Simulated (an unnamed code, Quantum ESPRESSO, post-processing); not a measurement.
# Screening and band shifts of 1T-SnS2, 1 layer, part 6 of 6

Wanted: polarisability and gap of 1T-SnS2, 1 layer against a perpendicular field.

Quantum ESPRESSO 7.5; plane-wave DFT, vdW-DF-cx, GBRV ultrasoft pseudopotentials made under PBE; geometry and cross-check by the unnamed code with PAW datasets.

So far. Step 13 (Band structure: field 0.3 V/Å): Along this path the valence top lies between Γ and M and the conduction bottom at M. Step 14 (Density by pp.x): The density integrates to 26.000 electrons, as the 26 of the input ask.

## 19. The same in the unnamed code: field 0.1 V/Å

A second code with its own PAW datasets, on the same atoms.

Level of this step: plane-wave DFT, PBE, unnamed-code PAW (unnamed code).

input.yaml

```yaml
crystal:
  lattice:
    - [3.7026387206, 0.0, 0.0]
    - [-1.8513193603, 3.206579193, 0.0]
    - [0.0, 0.0, 18.8151668427]
  atoms:
    - { symbol: S, position: [0.6666666667, 0.3333333333, 0.4214475978] }
    - { symbol: Sn, position: [0.0, 0.0, 0.5000000112] }
    - { symbol: S, position: [0.3333333333, 0.6666666667, 0.578552391] }
kpoints:
  mp_grid: { grid: [12, 12, 1] }
hamiltonian:
  xc: pbe
scf:
  occupations: { method: fermi_dirac, width: 0.054 }
  convergence: { dr2_threshold: 1.0e-09 }
efield:
  axis: 3
  dipole_correction: true
  ramp_position: 0.97
  ramp_width: 0.04
  amplitude: 0.1
output:
  write_potential: true
  write_density: true
  volumetric_format: npy
```

Launch:

```
$ dft run input.yaml --threads 4 --pin off --max-ram 8192MiB --backend cpu --events-out ev --progress --plain --runs-dir out
```

Numbers of over 12 decimals in the logs are rounded to 6 here.

The program printed:

```text
[...]
Crystal: 3 atoms, lattice volume = 223.389 Å³
Basis set: ecut = 420 eV, 4383 PW (Γ)
Bands: 17, of which v1, the nominal top of the filled ones, is band 13 counted from 1 (12 counted from 0)
Symmetry: 6 space group operations
k-points: 19 of 144 (time reversal used)
[...]
SCF iter   1: F=—  HF=-7829.998379 eV  |F-HF|=—  |Δ(HF+E_count)|=         —  Δρ=2.34e-2  dr2=1.82e0  ethr=3.10e-3  p=0.032 e·Å  D=2.62e-2 V/Å  ΔV_dip=-0.49 eV  dr2_dipole=2.32e-5  V_vac-E_F(+/−)=7.07/5.81 eV  ⟨swp⟩=7.8  Hψ=2143  notcnv=0
[...]
SCF iter  11: F=-7829.479535 eV  HF=-7829.479535 eV  |F-HF|=3.86e-10  |Δ(HF+E_count)|=  1.10e-10  Δρ=4.04e-7  dr2=5.24e-10  ethr=3.85e-12  p=0.031 e·Å  D=2.53e-2 V/Å  ΔV_dip=-0.48 eV  dr2_dipole=5.66e-11  V_vac-E_F(+/−)=6.59/5.33 eV  ⟨swp⟩=5.4  Hψ=1200  notcnv=0
SCF 1 converged in 11 iterations: F = -7829.479535 eV  dr2 = 5.24e-10
[...]
WARN: The output density's exchange-correlation potential varies sharply where the density is thin. Do not read a vacuum level from v_tot or v_xc, or from such a field of the output density. On a cell that repeats whose density bears no net charge and no dipole along the vacuum's axis use v_es (v_loc + v_h of the components); under efield.dipole_correction with no amplitude use v_es + v_field, which holds any externa [...]
SCF converged after 11 iterations
Free energy (F): -7829.479535 eV
[...]
Internal energy: -7829.479535 eV  (E = F + TS)
E sigma→0 (E₀):  -7829.479535 eV
Entropy (-TS):   -0.000000 eV (-0.000 meV/atom)
Fermi energy:    -1.996800 eV
Dipole field:    D = 0.025323 V/Å  (p = 0.031262 e·Å, saw-weighted, corrected)
Work function:   not extracted (applied field tilts the vacuum); planar V_es + V_field profile in the machine report
[...]
--- Band table (eV; the first three rows and the last of 19) ---
  k-point 0: bands = [... 9 lower, -3.2894, -3.2894, -2.9207, -2.9207, -0.5072, 0.9735, 2.5806, 2.5806]
  k-point 1: bands = [... 9 lower, -3.5163, -3.5137, -3.1977, -2.8467, -0.2099, 1.3631, 2.4479, 2.7475]
  k-point 2: bands = [... 9 lower, -3.9243, -3.8408, -3.4357, -2.8200, 0.0328, 1.8139, 2.7906, 3.1471]
  k-point 18: bands = [... 9 lower, -6.2357, -5.8190, -3.3867, -3.3738, -0.1596, 3.3667, 3.3755, 4.6480]
```

It took 2.3 s on 4 threads of Arm Neoverse V2, shared host; peak memory 0.43 GiB.

Numbers from this step:

```
free energy             : -7829.4795 eV
Fermi energy            : -1.997 eV
gap by band count       : 1.574 eV
dipole along the normal : 0.03126 e·Å
```

At 0.1 V/Å the unnamed code's dipole is 0.0313 e Å against 0.0314 from pw.x, under another functional.

## 20. Cross-check with the unnamed code: field -0.1 V/Å

input.yaml, as its differences from the input of step 19:

```diff
@@ -21,3 +21,3 @@
   ramp_width: 0.04
-  amplitude: 0.1
+  amplitude: -0.1
 output:
```

The program printed:

```text
[...]
Crystal: 3 atoms, lattice volume = 223.389 Å³
Basis set: ecut = 420 eV, 4383 PW (Γ)
Bands: 17, of which v1, the nominal top of the filled ones, is band 13 counted from 1 (12 counted from 0)
Symmetry: 6 space group operations
k-points: 19 of 144 (time reversal used)
[...]
--- Band table (eV; the first three rows and the last of 19) ---
  k-point 0: bands = [... 9 lower, -3.3175, -3.3175, -2.9488, -2.9488, -0.5353, 0.9454, 2.5525, 2.5525]
  k-point 1: bands = [... 9 lower, -3.5444, -3.5418, -3.2258, -2.8748, -0.2381, 1.3350, 2.4198, 2.7194]
  k-point 2: bands = [... 9 lower, -3.9524, -3.8689, -3.4638, -2.8481, 0.0047, 1.7858, 2.7626, 3.1190]
  k-point 18: bands = [... 9 lower, -6.2638, -5.8471, -3.4148, -3.4019, -0.1877, 3.3386, 3.3474, 4.6199]
[key lines of the parts left out:]
SCF converged after 11 iterations
Free energy (F): -7829.479535 eV
Fermi energy:    -2.024907 eV
Dipole field:    D = -0.025324 V/Å  (p = -0.031263 e·Å, saw-weighted, corrected)
```

It took 2.3 s on 4 threads; peak memory 0.44 GiB; 8.5 s of CPU time.

This step gave:

- Fermi energy: -2.025 eV
- dipole along the normal: -0.03126 e·Å

## 21. Dipole against field, the unnamed code

Dipole along the normal, dipole moment against applied field:

```
applied field (V/Å)  dipole along the normal, dipole moment (e·Å)
            -0.1000                                       -0.0313
             0.0000                                       -6.0e-5
             0.1000                                        0.0313
```

## 22. Ground state, with K_POINTS = [8, 8, 1] and eopreg = 0.06

How much does a setting matter? One run is repeated with a change.

Level of this step: plane-wave DFT, vdW-DF-cx, GBRV ultrasoft pseudopotentials made under PBE (Quantum ESPRESSO 7.5). input_dft overrides the functional of the files.

f1.w0.in

```
&control
  prefix = 'f1.w0'
  outdir = './out'
  pseudo_dir = './pseudo'
  calculation = 'scf'
  tprnfor = .true.
  tefield = .true.
  dipfield = .true.
/
&system
  ibrav = 0
  nat = 3
  ntyp = 2
  ecutwfc = 40
  ecutrho = 200
  input_dft = 'vdw-df-cx'
  occupations = 'smearing'
  smearing = 'fd'
  degauss = 0.004
  edir = 3
  emaxpos = 0.97
  eopreg = 0.06
  eamp = 0.00194469
/
&electrons
  conv_thr = 1e-09
  mixing_beta = 0.4
  electron_maxstep = 120
  mixing_mode = 'plain'
/
ATOMIC_SPECIES
  S   32.0600  s_pbe_v1.4.uspp.F.UPF
  Sn  118.7100  sn_pbe_v1.4.uspp.F.UPF
CELL_PARAMETERS angstrom
  3.70263872055919 -0.00000000000000 -0.00000000000000
  -1.85131936027960 3.20657919304017 -0.00000000000000
  -0.00000000000000 -0.00000000000000 18.81516684270000
ATOMIC_POSITIONS crystal
  S   0.666666666667 0.333333333333 0.421447597753
  Sn  0.000000000000 0.000000000000 0.500000011231
  S   0.333333333333 0.666666666667 0.578552391016
K_POINTS automatic
  8 8 1 0 0 0
```

Launch:

```
$ OMP_NUM_THREADS=1 mpirun -n 4 pw.x -nk 4 -in f1.w0.in > f1.w0.out
```

The program printed:

```text
[banner, memory and clock lines left out]
Program PWSCF v.7.5 starts
[citation notice left out]

[...]
bravais-lattice index     =            0
     lattice parameter (alat)  =       6.9970  a.u.
     unit-cell volume          =    1507.5023 (a.u.)^3
     number of atoms/cell      =            3
     number of atomic types    =            2
     number of electrons       =        26.00
     number of Kohn-Sham states=           17
     kinetic-energy cutoff     =      40.0000  Ry
     charge density cutoff     =     200.0000  Ry
     scf convergence threshold =      1.0E-09
     mixing beta               =       0.4000
     number of iterations used =            8  plain     mixing
     Exchange-correlation= VDW-DF-CX
                           (   1   4  27   0   1   0   0)

[...]
PseudoPot. # 1 for S  read from file:
     ./pseudo/s_pbe_v1.4.uspp.F.UPF
     Pseudo is Ultrasoft + core correction, Zval =  6.0
     Generated by new atomic code, or converted to UPF format
     Using radial grid of  907 points,  6 beta functions with:
                l(1) =   0
                l(2) =   0
                l(3) =   1
                l(4) =   1
                l(5) =   2
                l(6) =   2
     Q(r) pseudized with  8 coefficients,  rinner =    1.300   1.300   1.300
                                                       1.300   1.300

     PseudoPot. # 2 for Sn read from file:
     ./pseudo/sn_pbe_v1.4.uspp.F.UPF
     Pseudo is Ultrasoft + core correction, Zval = 14.0
     Generated by new atomic code, or converted to UPF format
     Using radial grid of  891 points,  6 beta functions with:
                l(1) =   0
                l(2) =   0
                l(3) =   1
                l(4) =   1
                l(5) =   2
                l(6) =   2
     Q(r) pseudized with  8 coefficients,  rinner =    1.350   1.350   1.350
                                                       1.350   1.350

     atomic species   valence    mass     pseudopotential
     S                 6.00    32.06000     S ( 1.00)
     Sn               14.00   118.71000     Sn( 1.00)

     No symmetry found

[...]
number of k points=    34  Fermi-Dirac smearing, width (Ry)=  0.0040
[...]
Dense  grid:    72125 G-vectors     FFT dimensions: (  32,  32, 162)

     Smooth grid:    51545 G-vectors     FFT dimensions: (  30,  30, 144)

     Initial potential from superposition of free atoms

     starting charge      24.9999, renormalised to      26.0000

     negative rho (up, down):  1.828E-04 0.000E+00

     %%%%%%%%%%%%%%%%%%%%%%%%%%%%%%%%%%%%%%%%%%%%%%%%%%%%%%%%%%%%%%%%%%%%%%%%
     %                                                                      %
     % You are using vdW-DF, which was implemented by the Thonhauser group. %
     % possible and the two reviews that describe the various versions:     %
     %                                                                      %
     %                                                                      %
     % If you are calculating stress with vdW-DF, please also cite:         %
     %                                                                      %
     %                                                                      %
     %%%%%%%%%%%%%%%%%%%%%%%%%%%%%%%%%%%%%%%%%%%%%%%%%%%%%%%%%%%%%%%%%%%%%%%%

     %%%%%%%%%%%%%%%%%%%%%%%%%%%%%%%%%%%%%%%%%%%%%%%%%%%%%%%%%%%%%%%%%%%%%%%%
     %                                                                      %
     %  vdW-DF NEWS:                                                        %
     %                                                                      %
     %  * vdW-DF3 is now available. DOI: 10.1021/acs.jctc.0c00471           %
     %    use with input_dft = 'vdW-DF3-opt1' or 'vdW-DF3-opt2'             %
     %                                                                      %
     %  * Unscreened and range-separated hybrid vdW-DF-cx functionals       %
     %    DOI: 10.1063/1.4986522 and 10.1088/1361-648X/ac2ad2               %
     %    use with input_dft = 'vdW-DF-cx0'    and 'vdW-DF-ahcx'            %
     %  * Unscreened and range-separated hybrid vdW-DF2-b86r functionals    %
     %    DOI: 10.1063/1.4986522 and DOI: 10.1103/PhysRevX.12.041003        %
     %    use with input_dft = 'vdW-DF2-br0' and 'vdW-DF2-ahbr'             %
     %                                                                      %
     %%%%%%%%%%%%%%%%%%%%%%%%%%%%%%%%%%%%%%%%%%%%%%%%%%%%%%%%%%%%%%%%%%%%%%%%

     Adding external electric field

     Computed dipole along edir(3) :
        Dipole                0.0000 Ry au,          0.0000 Debye
        Dipole field          0.0000 Ry au,

        E field amplitude [Ha a.u.]:  1.9447E-03
        Potential amp.        0.1300 Ry
        Total length         33.4222 bohr

     Starting wfcs are   17 randomized atomic wfcs

     Self-consistent Calculation

     iteration #  1     ecut=    40.00 Ry     beta= 0.40
     Davidson diagonalization with overlap
     ethr =  1.00E-02,  avg # of iterations =  3.2

     negative rho (up, down):  5.995E-06 0.000E+00

     Adding external electric field

     Computed dipole along edir(3) :
        Dipole                0.1355 Ry au,          0.3443 Debye
        Dipole field          0.0011 Ry au,

        E field amplitude [Ha a.u.]:  1.9447E-03
        Potential amp.        0.0545 Ry
        Total length         33.4222 bohr

     total energy              =    -207.16091741 Ry
     estimated scf accuracy    <       0.55147329 Ry

     iteration #  2     ecut=    40.00 Ry     beta= 0.40
[...]
negative rho (up, down):  4.466E-07 0.000E+00

[...]
Dipole               -0.1166 Ry au,         -0.2963 Debye
[...]
E field amplitude [Ha a.u.]:  1.9447E-03
[...]
total energy              =    -207.25140929 Ry
     estimated scf accuracy    <       0.09838706 Ry

     iteration #  3     ecut=    40.00 Ry     beta= 0.40
[...]
negative rho (up, down):  4.882E-07 0.000E+00

[...]
Dipole                0.1760 Ry au,          0.4474 Debye
[...]
E field amplitude [Ha a.u.]:  1.9447E-03
[...]
total energy              =    -207.25315948 Ry
     estimated scf accuracy    <       0.08762671 Ry

     iteration #  4     ecut=    40.00 Ry     beta= 0.40
[...]
negative rho (up, down):  2.391E-06 0.000E+00

[...]
Dipole                0.0620 Ry au,          0.1576 Debye
[...]
E field amplitude [Ha a.u.]:  1.9447E-03
[...]
total energy              =    -207.26857628 Ry
     estimated scf accuracy    <       0.03519549 Ry

     iteration #  5     ecut=    40.00 Ry     beta= 0.40
[...]
negative rho (up, down):  2.694E-05 0.000E+00

[...]
Dipole                0.0498 Ry au,          0.1265 Debye
[...]
E field amplitude [Ha a.u.]:  1.9447E-03
[...]
total energy              =    -207.27174657 Ry
     estimated scf accuracy    <       0.00128283 Ry

     iteration #  6     ecut=    40.00 Ry     beta= 0.40
[...]
negative rho (up, down):  3.316E-05 0.000E+00

[...]
Dipole                0.0604 Ry au,          0.1535 Debye
[...]
E field amplitude [Ha a.u.]:  1.9447E-03
[...]
total energy              =    -207.27201211 Ry
     estimated scf accuracy    <       0.00042651 Ry

[...]
iteration # 11     ecut=    40.00 Ry     beta= 0.40
[...]
negative rho (up, down):  4.344E-05 0.000E+00

[...]
Dipole                0.0594 Ry au,          0.1511 Debye
[...]
E field amplitude [Ha a.u.]:  1.9447E-03
[...]
total energy              =    -207.27208882 Ry
     estimated scf accuracy    <       0.00000002 Ry

     iteration # 12     ecut=    40.00 Ry     beta= 0.40
[...]
negative rho (up, down):  4.376E-05 0.000E+00

[...]
Dipole                0.0595 Ry au,          0.1511 Debye
[...]
E field amplitude [Ha a.u.]:  1.9447E-03
[...]
total energy              =    -207.27208886 Ry
     estimated scf accuracy    <          2.4E-09 Ry

     iteration # 13     ecut=    40.00 Ry     beta= 0.40
[...]
negative rho (up, down):  4.392E-05 0.000E+00

[...]
Dipole                0.0594 Ry au,          0.1511 Debye
[...]
E field amplitude [Ha a.u.]:  1.9447E-03
[...]
total energy              =    -207.27208884 Ry
     estimated scf accuracy    <          4.7E-09 Ry

     iteration # 14     ecut=    40.00 Ry     beta= 0.40
[...]
negative rho (up, down):  4.417E-05 0.000E+00

[...]
Dipole                0.0594 Ry au,          0.1510 Debye
[...]
E field amplitude [Ha a.u.]:  1.9447E-03
[...]
End of self-consistent calculation

          k = 0.0000 0.0000 0.0000 (  6389 PWs)   bands (ev):

   -23.5771 -23.5771 -23.5428 -23.5184 -23.5184 -16.1559 -14.4472  -7.7377
    -3.6321  -3.3626  -3.3626  -2.9848  -2.9848  -0.6600   0.8666   2.4443
     2.4443

          k = 0.0000 0.1443 0.0000 (  6388 PWs)   bands (ev):

   -23.5853 -23.5689 -23.5367 -23.5237 -23.5179 -15.9910 -14.3321  -7.8066
    -4.4203  -3.7858  -3.5767  -3.5580  -2.8856  -0.1663   1.5258   2.3312
     2.7941

[...]
the Fermi energy is    -2.1023 ev

!    total energy              =    -207.27208885 Ry
     estimated scf accuracy    <          1.3E-10 Ry
     smearing contrib. (-TS)   =      -0.00000002 Ry
     internal energy E=F+TS    =    -207.27208883 Ry

     The total energy is F=E-TS. E is the sum of the following terms:
     one-electron contribution =    -801.17747918 Ry
     hartree contribution      =     406.85190096 Ry
     xc contribution           =     -59.62786966 Ry
     ewald contribution        =     246.68156066 Ry
     electric field correction =      -0.00020161 Ry

     convergence has been achieved in  14 iterations

     negative rho (up, down):  4.417E-05 0.000E+00

     Forces acting on atoms (cartesian axes, Ry/au):

     atom    1 type  1   force =     0.00000031   -0.00000025    0.00369005
     atom    2 type  2   force =    -0.00000054    0.00000048    0.00133429
     atom    3 type  1   force =     0.00000023   -0.00000023   -0.00502434

     Total force =     0.006375     Total SCF correction =     0.000048

[...]
```

Hardware: 4 MPI ranks.

The changed values were drawn from a wide range, not chosen for quality; the comparison shows what they did here together.

Beside the run it was changed from:

```
                     quantity   this run  unchanged run  difference
dipole along the normal (e·Å)    0.03144        0.03140      4.2e-5
             free energy (eV)  -2820.080      -2820.081      6.1e-4
               SCF iterations         14              9
```

The free energy moves by +0.2 meV an atom.

This run starts from superposed atoms, the unchanged one from a saved density, so their iteration counts don't compare.

The physical values in this table move by up to 0.13 %.

## 23. By hand

α = Δp/E = (0.03140 − (0.00000)) e Å / 0.1 V/Å = 0.3140 e Å²/V; times e/(4πε₀) = 14.40 V Å this is 4.521 Å³. With A = 11.873 Å², 4πα/A = 4.785 Å.

## 24. Summary of results

- polarisability along the normal, a cell: 4.52 Å³
- sheet polarisability 4πα/A: 4.79 Å
- dipole without a field: 0 e·Å
- Kohn-Sham ionisation potential, upper face: 6.90 eV
- gap along the path at 0 V/Å: 1.50 eV
- gap along the path at 0.2 V/Å: 1.50 eV
- gap along the path at 0.3 V/Å: 1.50 eV

**Reading.** The sheet answers a field with a polarisability of 4.52 Å³ a cell, or 4πα/A = 4.79 Å (vdW-DF-cx, GBRV ultrasoft (made under PBE)). In pw.x the dipole follows the field linearly over the range tried. A perfect conductor 4.79 Å thick would screen alike; the outer atoms lie 2.96 Å apart. At 0.1 V/Å the sheet takes 0.479 eV off the potential drop. At 0.2 V/Å the gap along the path is unchanged within 0.01 eV. Quantum ESPRESSO and the unnamed code give 4.521 and 4.502 Å³ for the polarisability (pw.x from 0 and 0.1 V/Å, the unnamed code from ±0.1 V/Å, under PBE), which agree. The ions stay at their zero-field places, so this is the electrons' response alone. Semilocal gaps are too small, and in strong fields empty levels can belong to the vacuum. Spin-orbit coupling is left out; depending on the atoms that carry the levels of interest, it can split and shift them by tens to hundreds of meV.

[Logs are printed without paths, hosts, clocks, repeated set-up lines and the standing remarks that a program may print on its own settings, such as how far it seeks lower states.]

[Hosts, paths, dates, database ids (printed as entryN), source tags and the programs' standing remarks are cut or masked in the printed files.]

[Maps of the electrostatic potential energy from the unnamed code leave out the sawtooth potential of an applied field or a dipole correction, so their vacuum need not be flat; planar profiles and work functions include it.]
